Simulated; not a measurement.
# CaZrS3 (Pnma): the LDA gap against the k mesh of the density

Aim: see how gap, energy and time of CaZrS3 (Pnma) follow the k mesh of the density.

Calculated with an electronic-structure code; DFT, LDA, plane waves, PAW.

This is a report of a sequence of runs, with most program output left out.

## (1) The structure

Symmetry: Pnma, No. 62, orthorhombic system. Conventional cell: a = 7.082 Å, b = 9.662 Å, c = 6.588 Å, α = 90.00°, β = 90.00°, γ = 90.00°. Nearest to Ca lie 8 S at 2.83 to 3.42 Å. Nearest to Zr lie 6 S at 2.56 to 2.58 Å. Nearest to S lie 2 Zr at 2.56 to 2.58 Å and 3 Ca at 2.87 to 3.42 Å. Nearest to S lie 2 Zr at 2.56 Å and 2 Ca at 2.83 to 2.84 Å. Farther neighbours and most contacts between anions are not listed.

The cell and positions are those that the Materials Project relaxed with its own functionals (PBE, PBE+U or r2SCAN), kept fixed. The default PAW set here is soft_2. Its files were made with PBE.

## (2) k mesh of the density: 2×1×2

Input file input.yaml:

```yaml
crystal:
  lattice:
    - [7.082334, 0.0, 0.0]
    - [0.0, 9.662054, 0.0]
    - [0.0, 0.0, 6.5877]
  atoms:
    - { symbol: Ca, position: [0.09278, 0.25, 0.033387] }
    - { symbol: Ca, position: [0.40722, 0.75, 0.533387] }
    - { symbol: Ca, position: [0.59278, 0.25, 0.466613] }
    - { symbol: Ca, position: [0.90722, 0.75, 0.966613] }
    - { symbol: Zr, position: [0.0, 0.0, 0.5] }
    - { symbol: Zr, position: [0.5, 0.0, 0.0] }
    - { symbol: Zr, position: [0.5, 0.5, 0.0] }
    - { symbol: Zr, position: [0.0, 0.5, 0.5] }
    - { symbol: S, position: [0.190566, 0.56411, 0.816615] }
    - { symbol: S, position: [0.309434, 0.43589, 0.316615] }
    - { symbol: S, position: [0.690566, 0.93589, 0.683385] }
    - { symbol: S, position: [0.809434, 0.06411, 0.183385] }
    - { symbol: S, position: [0.809434, 0.43589, 0.183385] }
    - { symbol: S, position: [0.690566, 0.56411, 0.683385] }
    - { symbol: S, position: [0.309434, 0.06411, 0.316615] }
    - { symbol: S, position: [0.190566, 0.93589, 0.816615] }
    - { symbol: S, position: [0.965508, 0.25, 0.625417] }
    - { symbol: S, position: [0.534492, 0.75, 0.125417] }
    - { symbol: S, position: [0.465508, 0.25, 0.874583] }
    - { symbol: S, position: [0.034492, 0.75, 0.374583] }
kpoints:
  mp_grid: { grid: [2, 1, 2] }
  band_path:
    path:
      - [0.0, 0.0, 0.0]
      - [0.5, 0.0, 0.0]
      - [0.5, 0.5, 0.0]
      - [0.0, 0.5, 0.0]
      - [0.0, 0.0, 0.5]
      - [0.5, 0.0, 0.5]
      - [0.5, 0.5, 0.5]
      - [0.0, 0.5, 0.5]
    npoints: 1
hamiltonian:
  xc: lda
scf:
  occupations: { method: fixed }
  n_extra_bands: 10
output:
  eigenvalues: true
```

The run is started by

```
$ dft run input.yaml --threads 24 --pin off --max-ram 82944MiB --backend cuda --events-out ev --progress --plain --runs-dir out --devices 1 --max-vram 78GiB
```

The job ended after 1.5 s (1 × NVIDIA GB200 (shared by 2 runs) with 24 threads of Arm Neoverse V2, shared host; peak memory 1.1 GiB).

This step gave:

* gap: 1.051 eV
* valence top at: Γ
* conduction bottom at: Γ
* least direct gap: 1.051 eV

The gap is direct, at Γ.

## (3) k mesh of the density: 2×2×2

Edit input.yaml of step 2 so:

```diff
@@ -27,3 +27,3 @@
 kpoints:
-  mp_grid: { grid: [2, 1, 2] }
+  mp_grid: { grid: [2, 2, 2] }
   band_path:
```

The job ended after 1.7 s (1 × NVIDIA GB200 (shared by 2 runs) with 24 threads; peak memory 1.2 GiB).

This step gave:

* gap: 1.092 eV
* valence top at: Γ
* conduction bottom at: Γ
* least direct gap: 1.092 eV

The gap is 1.092 eV, +0.041 eV from the run before at this level.

## (4) k mesh of the density: 4×4×4 (the default)

Edit input.yaml of step 3 so:

```diff
@@ -27,14 +27,10 @@
 kpoints:
-  mp_grid: { grid: [2, 2, 2] }
+  mp_grid: { grid: [4, 4, 4] }
   band_path:
     path:
-      - [0.0, 0.0, 0.0]
-      - [0.5, 0.0, 0.0]
-      - [0.5, 0.5, 0.0]
-      - [0.0, 0.5, 0.0]
-      - [0.0, 0.0, 0.5]
-      - [0.5, 0.0, 0.5]
-      - [0.5, 0.5, 0.5]
-      - [0.0, 0.5, 0.5]
-    npoints: 1
+      - [[0.0, 0.0, 0.0], [0.5, 0.0, 0.0], [0.5, 0.5, 0.0], [0.0, 0.5, 0.0], [0.0, 0.0, 0.0], [0.0, 0.0, 0.5], [0.5, 0.0, 0.5], [0.5, 0.5, 0.5], [0.0, 0.5, 0.5], [0.0, 0.0, 0.5]]
+      - [[0.5, 0.0, 0.0], [0.5, 0.0, 0.5]]
+      - [[0.0, 0.5, 0.0], [0.0, 0.5, 0.5]]
+      - [[0.5, 0.5, 0.0], [0.5, 0.5, 0.5]]
+    npoints: 10
 hamiltonian:
@@ -42,3 +38,3 @@
 scf:
-  occupations: { method: fixed }
+  occupations: { method: fermi_dirac, width: 0.02 }
   n_extra_bands: 10
```

It took 3.5 s on 1 × NVIDIA GB200 (shared by 2 runs) with 24 threads; peak memory 1.3 GiB; 8.1 s of CPU time.

Numbers from this step:

* gap: 1.126 eV
* valence top at: Γ
* conduction bottom at: Γ
* least direct gap: 1.126 eV

The gap is 1.126 eV, +0.034 eV from the run before at this level.

## (5) k mesh of the density: 6×4×6

Edit input.yaml of step 4 so:

```diff
@@ -27,10 +27,14 @@
 kpoints:
-  mp_grid: { grid: [4, 4, 4] }
+  mp_grid: { grid: [6, 4, 6] }
   band_path:
     path:
-      - [[0.0, 0.0, 0.0], [0.5, 0.0, 0.0], [0.5, 0.5, 0.0], [0.0, 0.5, 0.0], [0.0, 0.0, 0.0], [0.0, 0.0, 0.5], [0.5, 0.0, 0.5], [0.5, 0.5, 0.5], [0.0, 0.5, 0.5], [0.0, 0.0, 0.5]]
-      - [[0.5, 0.0, 0.0], [0.5, 0.0, 0.5]]
-      - [[0.0, 0.5, 0.0], [0.0, 0.5, 0.5]]
-      - [[0.5, 0.5, 0.0], [0.5, 0.5, 0.5]]
-    npoints: 10
+      - [0.0, 0.0, 0.0]
+      - [0.5, 0.0, 0.0]
+      - [0.5, 0.5, 0.0]
+      - [0.0, 0.5, 0.0]
+      - [0.0, 0.0, 0.5]
+      - [0.5, 0.0, 0.5]
+      - [0.5, 0.5, 0.5]
+      - [0.0, 0.5, 0.5]
+    npoints: 1
 hamiltonian:
@@ -38,3 +42,3 @@
 scf:
-  occupations: { method: fermi_dirac, width: 0.02 }
+  occupations: { method: fixed }
   n_extra_bands: 10
```

The job ended after 2.5 s (1 × NVIDIA GB200 (shared by 2 runs) with 24 threads; peak memory 1.1 GiB; 5.6 s of CPU time).

Numbers from this step:

```yaml
gap: 1.127 eV
valence_top_at: Γ
conduction_bottom_at: Γ
least_direct_gap: 1.127 eV
```

The gap is 1.127 eV, +0.001 eV from the run before at this level.

## (6) The series

Differences are against the last row; a negative gap means that bands overlap, and a run with a band path holds that path's time. Times are wall times on 1 × NVIDIA GB200 (shared by 2 runs) with 24 threads of Arm Neoverse V2, shared host, good to a factor of about two.

```csv
k mesh of the density,gap (eV),direct gap (eV),gap error (eV),energy error (meV/atom),irreducible k,time
2×1×2,1.051,1.051,−0.076,+26.6,4,1.5 s
2×2×2,1.092,1.092,−0.035,+11.8,8,1.7 s
4×4×4,1.126,1.126,−0.001,+0.1,27,3.5 s
6×4×6,1.127,1.127,+0.000,+0.0,48,2.5 s
```

## (7) What came out

```json
{
 "2×1×2": "1.051 eV",
 "2×2×2": "1.092 eV",
 "4×4×4": "1.126 eV",
 "6×4×6": "1.127 eV"
}
```

The gap holds to 0.02 eV from 4×4×4 on. At 2×1×2 the gap is off by −0.076 eV and the energy by +27 meV/atom. The gap is read over the mesh and added points near the edges, so meshes differ mainly through the density and, for a hybrid, the exchange operator.

[Paths, hosts, dates, memory and timing lines, banners, echoed tables and standing remarks are left out of the program output.]

[Logs are printed without paths, hosts, clocks, repeated set-up lines and the standing remarks that a program may print on its own settings, such as how far it seeks lower states.]

[Runs of the session that timed out or met a known fault of the program may be left out.]

[Cells called generated may have been cut or substituted from an entry of the Crystallography Open Database or the Materials Project.]

[Hosts, paths, dates, database ids (printed as entryN), source tags and the programs' standing remarks are cut or masked in the printed files.]
